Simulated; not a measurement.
# The substitutional impurity Pb_Ga in GaN (F-43m) at charge 0, part 2 of 2

One charge state (0) of a substitutional impurity in GaN (F-43m), run in a cell of 54 host atoms with 1 Ga taken out and 1 Pb put in.

Plane-wave PAW DFT, r2SCAN; relaxation and single points of a defect supercell.

So far: Set-up; Relaxing the atoms, r2SCAN.

### 3. Single point on the relaxed structure

Level of this step: plane-wave PAW DFT, r2SCAN; single point of a neutral defect supercell on the structure relaxed with r2SCAN; PAW set soft_1.

This run also reports how far each state near the gap is spread, and the spin density at the nuclei.

Input file q0_M1.point/input.yaml:

```yaml
crystal:
  checkpoint: "../q0_M1.relax.run"
  host: checkpoint
basis:
  ecutwfc: 500
  xc_grid: 2
hamiltonian:
  xc: r2scan
  pseudopotentials: { kind: paw, paw: { folder: soft_1 } }
kpoints:
  mp_grid: { grid: [2, 2, 2], shift: [0.5, 0.5, 0.5] }
magnetization:
  spin_polarized: true
  initial_magnetization: 1
  spin_locking: { lock_magnetization: hard }
scf:
  occupations: { method: fixed }
  max_iter: 100
output:
  forces: true
  eigenvalues: true
  charged_corrections:
    epsilon: 6.0
    static_epsilon: 10.56
    defect_position: [0.333333, 0.666667, 0.666667]
  eigenstates: { localisation: true }
  populations: true
  efg: {}
checkpoint:
  read: "../q0_M1.relax.run"
  write: "../q0_M1.point.run"
  compress: false
  write_wavefunctions: false
  write_every: 100000
```

Command:

```
$ dft run input.yaml --threads 4 --pin off --max-ram 15073MiB --backend cpu --events-out ev --progress --plain --runs-dir out
```

Numbers of over 12 decimals in the logs are rounded to 6 here.

Output:

```text
[...]
crystal.checkpoint: the structure is that of <dir>, a `relax` run, at its step 5: its result, under r2scan at a charge of 0 e; 54 atoms read, 0 with a starting moment; crystal.structure_sha256 for this input is
Pb: output.efg is read without spin–orbit coupling, which moves field gradients at and beside such atoms by some per cent and up to a factor of two; PAW files take it under magnetization.noncollinear and magnetization.spin_orbit
[...]
Crystal: 54 atoms, lattice volume = 614.353 Å³
Basis set: ecut = 500 eV, 15593 PW (Γ), exchange–correlation on 144×144×144 points (8 copies of the dense FFT grid, shifted against one another)
Bands: 298, of which v1, the nominal top of the filled ones, is band 244 counted from 1 (243 counted from 0)
Symmetry: 1 space group operations
[...]
k-points: 4 of 8 (time reversal used)
[...]
Stability of the state it starts from, as read at its close in the collinear treatment: not read, because the mixer in use, unlike msr1, does not test its closes by its own steps (another_mixer); its run was given moments
Starting moments: Σ|m| = 1 μB on 54 of 54 sites; this step starts from the density that it was given
[...]
SCF iter   1: F=—  HF=-120889.833943 eV  |F-HF|=—  |Δ(HF+E_count)|=         —  Δρ=9.68e-7 (↑9.67e-7 ↓9.68e-7)  dr2=1.81e-8  dr2_τ=1.26e-10  dr2_m=1.88e-11  M=1.000 μB ∫|m|=1.203 μB  β_m=1.20  ethr=1.17e-11  ⟨swp⟩=3.0  Hψ=5878  notcnv=0
[...]
SCF iter   2: F=-120889.833943 eV  HF=-120889.833943 eV  |F-HF|=1.76e-8  |Δ(HF+E_count)|=   1.51e-8  Δρ=7.26e-7 (↑7.26e-7 ↓7.26e-7)  dr2=1.06e-8  dr2_τ=7.18e-11  dr2_m=8.57e-13  M=1.000 μB ∫|m|=1.203 μB  ethr=3.71e-12  ⟨swp⟩=2.0  Hψ=4364  notcnv=0
SCF 1 converged in 2 iterations: F = -120889.833943 eV  dr2 = 1.06e-8
[...]
this state was not tested for a lower state beside it, because the mixer in use, unlike msr1, does not test its closes by its own steps (another_mixer; see scf.mixing.algorithm and scf.lower_state_search)
SCF converged after 2 iterations
Magnetization: 1.0000 μB (244.0000 up, 243.0000 down)
Absolute magnetization: 1.1560 μB (∫|ρ↑−ρ↓|, with the PAW one-centre terms)
[...]
Per-site moments (μB) at R_I (Å): [(2.6728807089771974e-5, 0.803605), (0.000866973, 0.803575), (3.0023547291621345e-5, 0.803573), [... 51 left out ...]
Free energy (F): -120889.833943 eV
[...]
Internal energy: -120889.833943 eV  (E = F + TS)
E sigma→0 (E₀):  -120889.833943 eV
Fermi energy:    12.126219 (↑ 12.126219, ↓ 9.750697) eV
[...]
--- Forces (eV/Å), atoms counted from 1 ---
  atom   1  Ga     0.00163656     0.00020430     0.00038080
  atom   2  N      0.00033245     0.00014625     0.00008815
  [... 15 atoms left out ...]
  atom  18  N      0.00400351     0.00287965     0.00113358
  [... 2 atoms left out ...]
  atom  21  Ga     0.00007287     0.00032094    -0.00040554
  [... 1 atom left out ...]
  atom  23  Ga     0.00021237    -0.00128062     0.00057482
  [... 6 atoms left out ...]
  atom  30  N      0.00263303     0.00397872    -0.00026190
  [... 3 atoms left out ...]
  atom  34  N      0.00140238    -0.00010366     0.00400299
  atom  35  Pb     0.00075026     0.00050112     0.00068869
  atom  36  N     -0.00063347    -0.00184253    -0.00271681
  [... 10 atoms left out ...]
  atom  47  Ga     0.00018874    -0.00056115     0.00007060
  [... 3 atoms left out ...]
  atom  51  Ga     0.00016079    -0.00056664    -0.00034621
  [... 1 atom left out ...]
  atom  53  Ga    -0.00079906     0.00039113     0.00051327
  [... 1 atom left out ...]
  max |Σ_I F_I| component: 4.85e-3 eV/Å
--- PAW observables at the nuclei: V_zz in 10²¹ V/m², potentials from the cell's mean, atoms counted from 1 ---
  [... 34 lines on atoms farther from the defect left out ...]
  atom  18  N  V_zz =    -0.461444   η = 0.1022   by run symmetry: allowed
            electrostatic potential = -518.758955 V   contact ρ = 1413.555691 e/Å³   contact ρ_s (e/Å³): all electrons +1.244633, valence +1.419331
  [... 4 lines on atoms farther from the defect left out ...]
  atom  21  Ga V_zz =    -1.963875   η = 0.5870   by run symmetry: allowed
[...]
atom  23  Ga V_zz =    -1.998123   η = 0.5485   by run symmetry: allowed
[...]
atom  30  N  V_zz =    -0.459623   η = 0.1025   by run symmetry: allowed
[...]
atom  34  N  V_zz =    -0.459045   η = 0.1026   by run symmetry: allowed
[...]
atom  35  Pb V_zz =    +0.084636   η = 0.1341   by run symmetry: allowed
[...]
atom  36  N  V_zz =    -0.390366   η = 0.0004   by run symmetry: allowed
[...]
atom  47  Ga V_zz =    -1.967023   η = 0.5878   by run symmetry: allowed
[...]
atom  51  Ga V_zz =    -1.964428   η = 0.5858   by run symmetry: allowed
[...]
atom  53  Ga V_zz =    -1.998992   η = 0.5477   by run symmetry: allowed
[...]
--- Band table (eV; the first three rows and the last of 8) ---
[...]
[... further k-points left out ...]
--- Löwdin populations: 54 sites ---
  site symbol       q [e]    m [muB]
     0     Ga     12.1637     0.0004
     1      N      5.8057     0.0010
  [... 15 atoms left out ...]
    17      N      5.8174     0.1829
  [... 2 atoms left out ...]
    20     Ga     12.1756     0.0006
  [... 1 atom left out ...]
    22     Ga     12.1756     0.0000
  [... 6 atoms left out ...]
    29      N      5.8174     0.1825
  [... 3 atoms left out ...]
    33      N      5.8174     0.1823
    34     Pb     12.8864     0.1441
    35      N      5.8167     0.1891
  [... 10 atoms left out ...]
    46     Ga     12.1756     0.0006
  [... 3 atoms left out ...]
    50     Ga     12.1756     0.0006
  [... 1 atom left out ...]
    52     Ga     12.1756     0.0000
  [... 1 atom left out ...]
  spilling = 0.001805 (of n_electrons = 487.000000)
```

Elapsed: 2 min, on 4 threads of Arm Neoverse V1, shared host; peak memory 4.8 GiB.

From eigenstates.tsv, first k-point; energies on the run's zero. The participation number counts the atoms that a state is spread over, of 54; bands count from 0.

```tsv
spin	band	energy (eV)	occupation	participation	largest share on	share
down	237	9.075	1.00	29.2	N12	0.06
down	238	9.075	1.00	29.1	N18	0.07
down	239	9.297	1.00	29.1	N34	0.08
down	240	9.297	1.00	29.0	N18	0.09
down	241	9.751	1.00	28.1	N34	0.08
down	242	9.751	1.00	28.1	N18	0.09
down	243	12.259	0.00	22.4	Pb35	0.11
down	244	13.210	0.00	22.0	Pb35	0.13
down	245	14.197	0.00	46.6	Pb35	0.05
down	246	14.329	0.00	46.6	Pb35	0.05
down	247	14.329	0.00	46.7	Pb35	0.05
up	238	8.991	1.00	29.7	N18	0.08
up	239	9.217	1.00	34.7	N20	0.06
up	240	9.217	1.00	34.7	N18	0.05
up	241	9.671	1.00	34.9	N20	0.05
up	242	9.671	1.00	34.9	N42	0.05
up	243	11.739	1.00	10.4	Pb35	0.18
up	244	12.960	0.00	43.8	Pb35	0.06
up	245	14.113	0.00	40.5	Pb35	0.07
up	246	14.261	0.00	39.5	Pb35	0.08
up	247	14.262	0.00	39.6	Pb35	0.08
up	248	14.488	0.00	49.9	Ga9	0.03
```

Under r2SCAN at the first k-point of a 2×2×2 shifted mesh, the highest filled state is spin up, spread over 10 of 54 atoms, and the lowest empty one, 0.52 eV above it, is spin down, spread over 22 of 54 atoms.

Valence electrons by atom (Löwdin), nearest atoms first, with the excess over far atoms of the same element, which can also hold differences between inequivalent host sites (the log counts sites from 0):

```tsv
atom	distance from the centre (Å)	electrons	excess
Pb35	0.01	12.886	-
N34	2.20	5.817	0.009
N30	2.20	5.817	0.009
N36	2.21	5.817	0.008
N18	2.21	5.817	0.009
Ga51	3.22	12.176	0.014
Ga53	3.22	12.176	0.014
Ga47	3.22	12.176	0.014
```

The largest moments in the atoms' spheres: N36 0.16, N18 0.15, N30 0.15, N34 0.15, Pb35 0.08, N54 0.01 μB.

Contact couplings A = (2/3) μ0 ge μB gN μN ρs / (2S h), for each element's most abundant magnetic isotope:

```tsv
atom	isotope	distance from the centre (Å)	contact spin density (e/Å³)	A (MHz)
Pb35	207Pb	0.01	160	22465.2
N36	14N	2.21	1.26	60.2
N18	14N	2.21	1.24	59.6
N30	14N	2.20	1.24	59.5
N34	14N	2.20	1.24	59.5
Ga9	69Ga	5.50	0.0692	11.0
Ga27	69Ga	5.51	0.0662	10.5
Ga15	69Ga	5.50	0.0661	10.5
Ga11	69Ga	5.50	0.0661	10.5
N42	14N	4.90	0.127	6.1
```

From the caveats of place-levels on the r2SCAN run of this state at a 2×2×2 shifted mesh, each cut to its opening words:

- charge 0 (1 μB): its alignment with the host at atomic sites is doubtful: the mean over the far sites moves by +0.1601 eV from their farther parts to their nearer, more than [...]
- charge 0 (1 μB): flagged: stability check not made

### 4. What came out

```json
{"charge": "0", "total moment": "1.00 μB, locked in the input", "energy gained in the first finished relaxation of this state as set up": "3.94 eV, from the randomly displaced start", "largest displacement from the ideal sites": "0.26 Å", "neighbours of Pb35": "N 2.20, N 2.20, N 2.20, N 2.21, Ga 3.22, Ga 3.22, Ga 3.22, Ga 3.23, Ga 3.23, Ga 3.23, Ga 3.23, Ga 3.23, Ga 3.23, Ga 3.23 Å", "move of Pb35 off its site": "0.00 Å", "highest filled state at the first k-point": "spin up, spread over 10 of 54 atoms", "lowest empty state at the first k-point": "0.52 eV above it, spin down, spread over 22 of 54 atoms", "largest moment in an atom's sphere": "0.16 μB on N36; 3 others come within a tenth of that", "largest contact hyperfine coupling": "22465 MHz (207Pb, Pb35)"}
```

What this shows: At charge 0 the cell relaxes by 3.94 eV from its start (a figure that depends in part on that start) in its first finished relaxation; after the last one (r2SCAN) atoms stand up to 0.26 Å from the ideal sites; at the first k-point the highest filled state is spread over 10 of 54 atoms and the lowest empty one lies 0.52 eV above it. place-levels (r2SCAN) holds charge 0 at 1 μB, and puts (+1/0) at 2.24 eV (no change of the lowest state) and (0/−1) at 2.17 eV (with band filling) (no change of the lowest state) above the valence top, with a gap of 2.17 eV. The energy fell by 3.941 eV from the randomly displaced start; against the sites as typed, N36 ends farthest off, by 0.26 Å, once the mean shift is taken out. Keep in mind: r2SCAN makes the gap too small and tends to spread out bound carriers; spin–orbit coupling, which can matter with heavy atoms, is left out.

[Logs are printed without paths, hosts, clocks, repeated set-up lines and the standing remarks that a program may print on its own settings, such as how far it seeks lower states.]

[Hosts, paths, dates, database ids (printed as entryN), source tags and the programs' standing remarks are cut or masked in the printed files.]

[A defect's name tells the site on which it was built; relaxed atoms can leave that site.]

[For some hosts the program warned that the k-mesh of the response run may be too coarse for force constants and the static dielectric constant; such warnings are not shown here.]
